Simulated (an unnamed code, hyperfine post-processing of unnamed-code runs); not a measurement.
# LiCoPO4: isotropic lines and sites in a paramagnetic 7Li spectrum

Calculated values: DFT, PBEsol+U, plane-wave PAW, default files (PAW set soft_2), collinear spin, scalar-relativistic (unnamed code), contact and point-dipole shifts scaled to 320 K with Θ = 0 K (a pure Curie law); spin-only moments, above the ordering temperature.

```xyz
28
Lattice="2.4456 1.4120 15.7370 -2.4456 1.4120 15.7370 0.0000 -2.8240 15.7370" Properties=species:S:1:pos:R:3 pbc="T T T"
Co    0.0000    0.0000   43.4436
Co    0.0000    0.0000    3.7675
Co    0.0000    0.0000   19.8381
Co    0.0000    0.0000   27.3730
P     0.0000    0.0000   13.5614
P     0.0000    0.0000   37.1670
P     0.0000    0.0000   10.0441
P     0.0000    0.0000   33.6497
O    -1.6247    0.1688   28.7691
O     0.8209    1.5807   20.9007
O     1.7794    0.0795   26.3104
O    -0.6662    1.4914   18.4420
O    -0.8209   -1.5807   26.3104
O     1.6247   -0.1688   18.4420
O     0.9585    1.3227   28.7691
O     0.9585   -1.5013   20.9007
O     0.6662   -1.4914   28.7691
O    -1.7794   -0.0795   20.9007
O    -0.9585    1.5013   26.3104
O    -0.9585   -1.3227   18.4420
O     0.0000    0.0000    8.5440
O     0.0000    0.0000   32.1496
O     0.0000    0.0000   38.6671
O     0.0000    0.0000   15.0615
Li    0.0000    0.0000   40.5123
Li    0.0000    0.0000   16.9068
Li    0.0000    0.0000   30.3043
Li    0.0000    0.0000    6.6988
```

7Li MAS at 11.7 T (193.6 MHz), 20 kHz, 320 K; contact and dipolar shift alone, no orbital or quadrupolar part; lines under 1.5 % of the strongest are left out. Lines of the NMR spectrum (strongest = 100):

```
position (ppm)  intensity
        -735.7        1.9
        -632.4        6.4
        -529.1         25
        -425.8         77
        -322.5        100
        -219.2         66
        -115.9         44
         -12.6         17
          90.7         31
         194.0         44
         297.3         21
         400.6         22
         503.9         37
         607.2         13
         710.5         24
         813.8         25
         917.1         27
        1020.4         20
        1123.7         12
        1227.0        5.8
        1330.3        2.4
```

**Question.** Which lines are isotropic ones rather than spinning sidebands, and which Li atoms give them?

Sidebands are spaced by 103 ppm (the spinning rate over the resonance of 193.6 MHz). An isotropic line need not be the tallest: it is the area-weighted centre of its own family of sidebands, and the one that stays put when the rate is changed. Isotropic shifts: 91 ppm for atom 25 and the 3 atoms equivalent to it (4 Co through links of 84° (3) and 125° (3)), reduced anisotropy 1126 ppm.

Measured cost: 45 s on 8 threads of Arm Neoverse V2, shared host (unnamed code, SCF and fields at the nuclei, PBEsol+U, spin-polarised, LiCoPO4, 28 atoms, k-mesh 5×5×5, cutoff 420 eV).

[Logs are printed without paths, hosts, clocks, repeated set-up lines and the standing remarks that a program may print on its own settings, such as how far it seeks lower states.]

[Hosts, paths, dates, database ids (printed as entryN), source tags and the programs' standing remarks are cut or masked in the printed files.]
